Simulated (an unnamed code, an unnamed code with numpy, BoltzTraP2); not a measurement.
**TlCl: polar coupling, polarons and model mobilities**

Estimate the carrier mobilities of TlCl from masses, dielectric constants, phonons and deformation potentials. The cell was relaxed beforehand at this level; its volume lies 10.9 % under that of the starting entry.

Method: DFT LDA, scalar-relativistic, plane waves, PAW, in the unnamed code.

## 1. Starting point

It takes space group Fm-3m (No. 225, cubic). Conventional cell: a = 6.197 Å, b = 6.197 Å, c = 6.197 Å, α = 90.00°, β = 90.00°, γ = 90.00°. Tl has 6 Cl at 3.10 Å nearest. Cl has 6 Tl at 3.10 Å nearest. Farther neighbours and most contacts between anions are not listed.

## 2. Tight relaxation

The runs that follow take small differences, which need a base closer to rest than an ordinary relaxation gives.

input.yaml

```yaml
crystal:
  lattice:
    - [0.0, 3.0984315778, 3.0984315778]
    - [3.0984315778, 0.0, 3.0984315778]
    - [3.0984315778, 3.0984315778, 0.0]
  atoms:
    - { symbol: Tl, position: [0.0, 0.0, 0.0] }
    - { symbol: Cl, position: [0.5, 0.5, 0.5] }
kpoints:
  mp_grid: { grid: [8, 8, 8] }
hamiltonian:
  xc: lda
scf:
  occupations: { method: fixed }
output:
  forces: true
  stress: true
  eigenvalues: true
relax:
  adjacent_minimum: "off"
  f_tol: 0.001
  max_steps: 60
  cell: { stress_tol: 0.01 }
```

Launch:

```sh
dft run input.yaml --threads 2 --pin off --max-ram 5120MiB --backend cpu --events-out ev --progress --plain --runs-dir out
```

Numbers of over 12 decimals in the logs are rounded to 6 here.

The log of the run:

```text
Engine: dft, aarch64-unknown-linux-gnu
Pseudopotentials: kind: paw
Pseudopotential: Tl, paw, valence charge 13, recommended cutoff 420 eV (normal), Tl.paw
Pseudopotential: Cl, paw, valence charge 7, recommended cutoff 420 eV (normal), Cl.paw
Functional definition: SPW92
  exchange = slater_x
  correlation = pw_c
Crystal: 2 atoms, lattice volume = 59.492 Å³
Basis set: ecut = 420 eV, 1211 PW (Γ)
[...]
--- Relaxed structure (1 steps of the walk, 1 accepted, 1 SCFs on fresh bases) ---
  F+E_penalty+E_count = -12192.40450321 eV   max|allowed force component| = 2.925e-30 eV/Å   (the final SCF, on the basis selected at the relaxed cell)
  cell:  # Å, volume = 59.4916 Å³
    - [0.0, 3.0984315778, 3.0984315778]
    - [3.0984315778, 0.0, 3.0984315778]
    - [3.0984315778, 3.0984315778, 0.0]
  atoms:
    - { symbol: Tl, position: [0.0, 0.0, 0.0] }
    - { symbol: Cl, position: [0.5, 0.5, 0.5] }
[key lines of the parts left out:]
SCF converged after 5 iterations
Free energy (F): -12192.404503 eV
Fermi energy:    4.920944 eV
P = ⅓ Tr σ = -0.0023 GPa (-0.023 kbar)
```

The job ended after 1.6 s (2 threads of Arm Neoverse V1, shared host; peak memory 0.31 GiB; 3 s of CPU time).

Little changed from the start: no atom moved by 0.005 Å and no cell edge by 0.1 %.

Numbers from this step:

```
free energy                         : -12192.4045 eV
pressure                            : -0.002286 GPa
energy per atom                     : -6096.2023 eV
volume per atom                     : 29.75 Å³
VBM k                               : 0, 0, -0.5
CBM k                               : 0, 0, -0.5
gap on the ground-state mesh        : 1.725 eV
direct gap on the ground-state mesh : 1.725 eV
```

## 3. Effective masses

Central differences along 13 directions give the curvature at each extremum. Two step lengths are used, which the caption names.

input.yaml, the sections that differ from step 2:

```yaml
scf:
  occupations: { method: gaussian, width: 0.01 }
  n_extra_bands: 8
output:
  eigenvalues: true
  eigenstates:
    kpoints:
      - [0.0, 0.0, -0.5]
      - [0.0, 0.003945046, -0.496054954]
      - [0.003945046, 0.0, -0.496054954]
      - [0.003945046, 0.003945046, -0.5]
      - [0.002789569, 0.002789569, -0.494420863]
      - [-0.002789569, 0.002789569, -0.5]
      - [0.002789569, 0.005579137, -0.497210431]
      - [-0.002789569, 0.0, -0.497210431]
      [... 98 more points cut here ...]
checkpoint:
  read: start.run
  write: ck
  compress: false
  write_wavefunctions: false
  write_every: 100000
# crystal, kpoints, hamiltonian: as in step 2
# relax: removed
```

The log of the run:

```text
[...]
Crystal: 2 atoms, lattice volume = 59.492 Å³
Basis set: ecut = 420 eV, 1211 PW (Γ)
Bands: 18, of which v1, the nominal top of the filled ones, is band 10 counted from 1 (9 counted from 0)
Symmetry: 48 space group operations
[...]
k-points: 29 of 512
[...]
--- Band table (eV; the first three rows and the last of 29) ---
  k-point 0: bands = [... 6 lower, 0.4608, 2.4622, 2.4622, 2.4622, 11.9017, 11.9017, 11.9017, 13.3331, ... 4 higher]
  k-point 1: bands = [... 6 lower, 0.1372, 2.4970, 2.4970, 2.8673, 10.5068, 11.2364, 11.2364, 13.2145, ... 4 higher]
  k-point 2: bands = [... 6 lower, -0.4081, 2.5850, 2.5850, 3.6576, 8.7069, 10.2292, 10.2292, 13.1639, ... 4 higher]
  k-point 28: bands = [... 6 lower, 0.1174, 1.3963, 1.3963, 3.7256, 8.9452, 9.6891, 9.6891, 14.4535, ... 4 higher]
[key lines of the parts left out:]
SCF converged after 3 iterations
Free energy (F): -12192.404503 eV
Fermi energy:    5.783608 eV
```

The job ended after 2.4 s (2 threads; peak memory 0.3 GiB).

This step gave:

- gap: 1.725 eV
- least direct gap at the extrema: 1.725 eV

Principal masses from central differences at 0.008 and 0.03 1/Å; none where several bands meet, where no mass tensor could be fitted or where the gap at the point is too small for a parabola. Band extrema:

```tsv
band	point	k1	k2	k3	valleys in the zone	degeneracy	E - E_VBM (eV)	direct gap there (eV)	m1 (m_e)	m2 (m_e)	m3 (m_e)	DOS mass of one valley (m_e)	conductivity mass (m_e)	non-parabolicity (1/eV)
conduction	L	0	0	-0.5	4	1	1.725	1.725	0.227	0.334	0.334	0.294	0.289	-
valence	L	0	0	-0.5	4	1	0	1.725	0.301	0.372	0.372	0.346	0.345	-
```

The refined gap is 1.725 eV, within a few meV of the value on the ground-state mesh. Spin–orbit coupling is left out, and with these heavy atoms it can move the edges and change the masses.

## 4. Deformation potentials

Levels of different cells share no zero. Differences between bands need none; single edges are taken against the potential at the nuclei.

This step: DFT LDA, scalar-relativistic, plane waves, PAW (unnamed code with numpy post-processing).

This step gave:

* bulk modulus: 29.4 GPa
* conduction volume potential: -0.004 eV, from the electrostatic potential at the nuclei
* valence volume potential: -4.343 eV, from the electrostatic potential at the nuclei
* C11: 66.3 GPa
* C12: 11 GPa
* C44: 2.7 GPa
* Ξu of the L valleys: 3.917 eV, Herring-Vogt Xi_u of that conduction valley
* volume deformation potential of the gap: 4.338 eV, dE_gap/dlnV
* pressure coefficient of the gap: -147.4 meV/GPa

Central differences at +-0.005; hydro per unit volume strain; trig: xy = yz = xz; mean over a degenerate set; potential at the nuclei: smooth potential under a Gaussian of 0.2 Å, mean over atoms; neither reference gives absolute potentials. Deformation, by row:

```tsv
strain	band	point	kx (Å⁻¹)	ky (Å⁻¹)	kz (Å⁻¹)	dE/d(strain), from the electrostatic potential at the nuclei (eV)	the same from the deepest semicore band (eV)	lowest branch less the mean (eV)	highest branch less the mean (eV)
hydro	conduction	L	-0.507	0.507	-0.507	-0.004	-	-	-
hydro	valence	L	-0.507	0.507	-0.507	-4.343	-	-	-
zz	conduction	L	-0.507	0.507	-0.507	-0.004	-	-	-
zz	valence	L	-0.507	0.507	-0.507	-4.344	-	-	-
trig	conduction	L	-0.507	0.507	-0.507	-2.615	-	-	-
trig	conduction	L	-0.507	-0.507	-0.507	7.83	-	-	-
trig	valence	L	-0.507	0.507	-0.507	-1.435	-	-	-
trig	valence	L	-0.507	-0.507	-0.507	4.301	-	-	-
```

One per cent more volume, by uniform scaling, moves the gap of 1.73 eV by +43 meV.

## 5. Linear response at Γ

Polar scattering is set by the two dielectric constants and the longitudinal optical modes, which linear response at the zone centre gives.

This step: DFT LDA, scalar-relativistic, plane waves, PAW (unnamed code).

input.yaml, the sections that differ from step 3:

```yaml
scf:
  occupations: { method: fixed }
output:
  eigenvalues: true
phonons:
  method: dfpt
  dielectric: true
  rigid_motions: translations
# crystal, kpoints, hamiltonian: as in step 3
# checkpoint: removed
```

The log of the run:

```text
[...]
Crystal: 2 atoms, lattice volume = 59.492 Å³
Basis set: ecut = 420 eV, 1211 PW (Γ), exchange–correlation on 60×60×60 points (8 copies of the dense FFT grid, shifted against one another)
Bands: 14, of which v1, the nominal top of the filled ones, is band 10 counted from 1 (9 counted from 0)
[... 1 set-up line as in the run before ...]
k-points: 59 of 512 (irreducible under 8 space group operations, time reversal used)
[...]
optical modes at Γ + LO–TO along q̂ = [1.0000, 0.0000, 0.0000]:
      ω (cm⁻¹)  modes    IR ((D/Å)²/amu)
[...]
optical modes at Γ + LO–TO along q̂ = [0.0000, 1.0000, 0.0000]:
      ω (cm⁻¹)  modes    IR ((D/Å)²/amu)
         89.37      2             5.6758
        166.37      1             2.8379
  optical modes at Γ + LO–TO along q̂ = [0.0000, 0.0000, 1.0000]:
      ω (cm⁻¹)  modes    IR ((D/Å)²/amu)
         89.37      2             5.6758
        166.37      1             2.8379
[key lines of the parts left out:]
SCF converged after 7 iterations
Free energy (F): -12192.404504 eV
Fermi energy:    4.920943 eV
```

Run time: 24 s. Hardware: 2 threads; peak memory 0.5 GiB.

Numbers from this step:

```yaml
gamma_frequencies: 0, 0, 0, 89.37, 89.37, 89.37 cm⁻¹ (negative: imaginary), no LO-TO term
point_group: m-3m
```

ε∞:

```
5.17 0.00 0.00
0.00 5.17 0.00
0.00 0.00 5.17
```

ε₀ (ions relaxed, fixed cell):

```
17.91  0.00  0.00
 0.00 17.91  0.00
 0.00  0.00 17.91
```

Born charge (rows field, columns displacement) (e), principal values of the symmetric part by kind of site:

```tsv
atom	atoms with these values	low	middle	high	mean
Tl1	1	1.93	1.93	1.93	1.93
Cl2	1	-1.93	-1.93	-1.93	-1.93
```

In full for Tl1:

```
1.93 0.00 0.00
0.00 1.93 0.00
0.00 0.00 1.93
```

Transverse modes. Infrared lines, with heights relative to the strongest:

```tsv
position (cm⁻¹)	label	IR intensity ((D/A)^2/amu), degenerate modes summed, relative
89	T1u	100
```

No LO-TO term; unit eigenvectors of the mass-weighted matrix. The modes at Γ (shares of kinetic energy by element, %):

```tsv
mode	frequency (cm⁻¹)	symmetry	Tl %	Cl %
1	0.0	T1u	85	15
2	0.0	T1u	85	15
3	0.0	T1u	85	15
4	89.4	T1u	15	85
5	89.4	T1u	15	85
6	89.4	T1u	15	85
```

Displacements in mode 5 (89.4 cm⁻¹), the largest set to 1:
```
Tl1  0.00  0.10 -0.17
Cl2  0.00 -0.57  1.00
```

The ions raise the dielectric constant from 5.17 to 17.9, as means over the axes. At Γ itself the modes leave out the LO-TO term; with it the longitudinal polar modes lie above their transverse partners.

## 6. Models fed with these numbers

The masses and dielectric data now enter closed formulas: Feynman's polaron for polar coupling.

This step: DFT LDA, scalar-relativistic, plane waves, PAW (unnamed code with numpy post-processing).

This step gave:

```
electron hydrogenic level          : 12.2 meV, effective-mass donor or acceptor, conductivity mass and static constant
electron bohr radius               : 32.8 Å
hole hydrogenic level              : 14.6 meV, effective-mass donor or acceptor, conductivity mass and static constant
hole bohr radius                   : 27.5 Å
Fröhlich estimate of the gap shift : -82.4 meV, zero-point, weak-coupling estimate
Wannier exciton binding            : 80, 6.66 meV, with eps_inf and with eps_static
```

Isotropic Froehlich model, one effective LO mode; binding, v, w, mass and radius near 0 K, while the mobility takes v and w at 300 K. Polarons, by row:

```tsv
carrier	Froehlich alpha	alpha hw (meV)	Feynman binding energy (meV)	v	w	model mass v²/w² (band masses)	radius (Å)	Hellwarth mobility at 300 K (cm²/Vs)
electron	1.92	39.5	40.8	3.19	2.68	1.41	45.1	51.5
hole	2.08	42.9	44.4	3.21	2.66	1.46	39.7	38.6
```

Polar modes alone. The electron mobility, Hellwarth polaron by temperature:

```tsv
temperature (K)	electron mobility, Hellwarth polaron (cm²/Vs)
100	165
150	92.1
200	69.3
300	51.5
400	43.6
500	38.9
700	33.1
```

Polar modes alone. The hole mobility, Hellwarth polaron by temperature:

```tsv
temperature (K)	hole mobility, Hellwarth polaron (cm²/Vs)
100	122
150	68.3
200	51.6
300	38.6
400	32.8
500	29.3
700	25
```

Formulas: α = (e²/4πε₀ħ)(1/ε∞ − 1/ε₀)√(m/2ħω) with the density-of-states mass of one valley; Feynman's variational v and w at temperature (Ōsaka), with Hellwarth's mobility on the conductivity mass; acoustic rate ∝ D² kT g(E)/C; Brooks–Herring impurities; elastic rates added at each energy, and the polar term solved with its in-scattering on Rode's ladder of energies E ± ħω; hydrogenic level 13.6 eV · m/ε₀² on the conductivity mass.

The models took:

| Item | Value |
| --- | --- |
| masses from | DFT LDA, scalar-relativistic, plane waves, PAW  |
| coupling from | DFT LDA, scalar-relativistic, plane waves, PAW  |
| ε∞ | 5.167  |
| ε static | 17.91  |
| LO energy | 20.63 meV, effective (Hellwarth-Biaggio B) |
| longitudinal modulus | 46.4 GPa |
| potential reference | electrostatic potential at the nuclei  |
| electron DOS mass | 0.294 m_e, one valley and band |
| electron conductivity mass | 0.289 m_e |
| electron valleys or bands | 4  |
| hole DOS mass | 0.346 m_e, one valley and band |
| hole conductivity mass | 0.345 m_e |
| hole valleys or bands | 4  |

## 7. Outcome

```json
{
 "electron polaron": "α = 1.92, binding 40.8 meV, Hellwarth mobility (polar modes) 51.5 cm²/Vs at 300 K",
 "hole polaron": "α = 2.08, binding 44.4 meV, Hellwarth mobility (polar modes) 38.6 cm²/Vs at 300 K",
 "electron hydrogenic level": "12.2 meV, effective-mass donor or acceptor, conductivity mass and static constant",
 "electron bohr radius": "32.8 Å",
 "hole hydrogenic level": "14.6 meV, effective-mass donor or acceptor, conductivity mass and static constant",
 "hole bohr radius": "27.5 Å",
 "Fröhlich estimate of the gap shift": "-82.4 meV, zero-point, weak-coupling estimate",
 "Wannier exciton binding": "80, 6.66 meV, with eps_inf and with eps_static"
}
```

Both carriers couple with intermediate strength, and form large polarons of raised mass. No relaxation-time mobility is given for the electron: the acoustic potential that the model takes is near zero in the volume part and holds no shear part. No relaxation-time mobility is given for the hole: the model takes no shear part into its acoustic potential for this edge. The continuum model cannot tell whether a carrier traps itself on a few atoms, as holes do in many halides and oxides. These are closed-form models on parabolic, isotropic bands, good for trends. They leave out intervalley, optical deformation and piezoelectric scattering, so where polar coupling is weak the mobilities can be several times too high, for holes up to ten times. Semilocal functionals usually give gaps that are too small, and light masses that are too light along with them. Spin–orbit coupling is left out, which can shift and split bands of the heavier elements.

[Launcher and loader lines and one remark on files are left out of these logs.]

[Logs are printed without paths, hosts, clocks, repeated set-up lines and the standing remarks that a program may print on its own settings, such as how far it seeks lower states.]

[Hosts, paths, dates, database ids (printed as entryN), source tags and the programs' standing remarks are cut or masked in the printed files.]
